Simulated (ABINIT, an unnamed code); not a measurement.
Planning a run of ABINIT 10.8.3.22 (patched build) on Li2HN (R3m). The input:

```
acell 3*1.0 Angstrom
rprim 
  1.801550854310 1.040125870694 3.032341226900
  -1.801550854310 1.040125870694 3.032341226900
  0.000000000000 -2.080251741389 3.032341226900
ntypat 3
znucl 3 1 7
natom 4
typat 1 1 2 3
xred 
  0.282210000000 0.282210000000 0.282210000000
  0.747246000000 0.747246000000 0.747246000000
  0.088517000000 0.088517000000 0.088517000000
  0.975026000000 0.975026000000 0.975026000000
pp_dirpath "pseudos"
pseudos "Li.upf, H.upf, N.upf"
ecut 36
ngkpt 4 4 4
nshiftk 1
shiftk 0 0 0
kptopt 1
chksymbreak 0
istwfk *1
occopt 1
irdwfk 1
optdriver 3
nband 83
ecuteps 6.5
inclvkb 2
awtr 1
symchi 1
indata_prefix "in"
outdata_prefix "out"
tmpdata_prefix "tmp"
```

```sh
abinit run.abi > log
```

Question: Estimate wall time and host memory on 1 MPI rank of Arm Neoverse V1, shared host.

It took 67 s; on shared hardware allow 34 s to 2.2 min. Peak host memory was 0.42 GiB.

[Paths, hosts, dates, memory and timing lines, banners, echoed tables and standing remarks are left out of the program output.]

[Logs are printed without paths, hosts, clocks, repeated set-up lines and the standing remarks that a program may print on its own settings, such as how far it seeks lower states.]

[Runs of the session that timed out or met a known fault of the program may be left out.]

[Hosts, paths, dates, database ids (printed as entryN), source tags and the programs' standing remarks are cut or masked in the printed files.]

[G0W0 gaps are taken among the corrected bands and points alone; a level outside them can change the order at an edge.]

[Where the unnamed code stands beside ABINIT at settings called matched, ABINIT's density can come from a denser mesh and the files from another edition; pairs whose starting gaps differed by over 0.03 eV were left out, so agreement reads better than it is.]
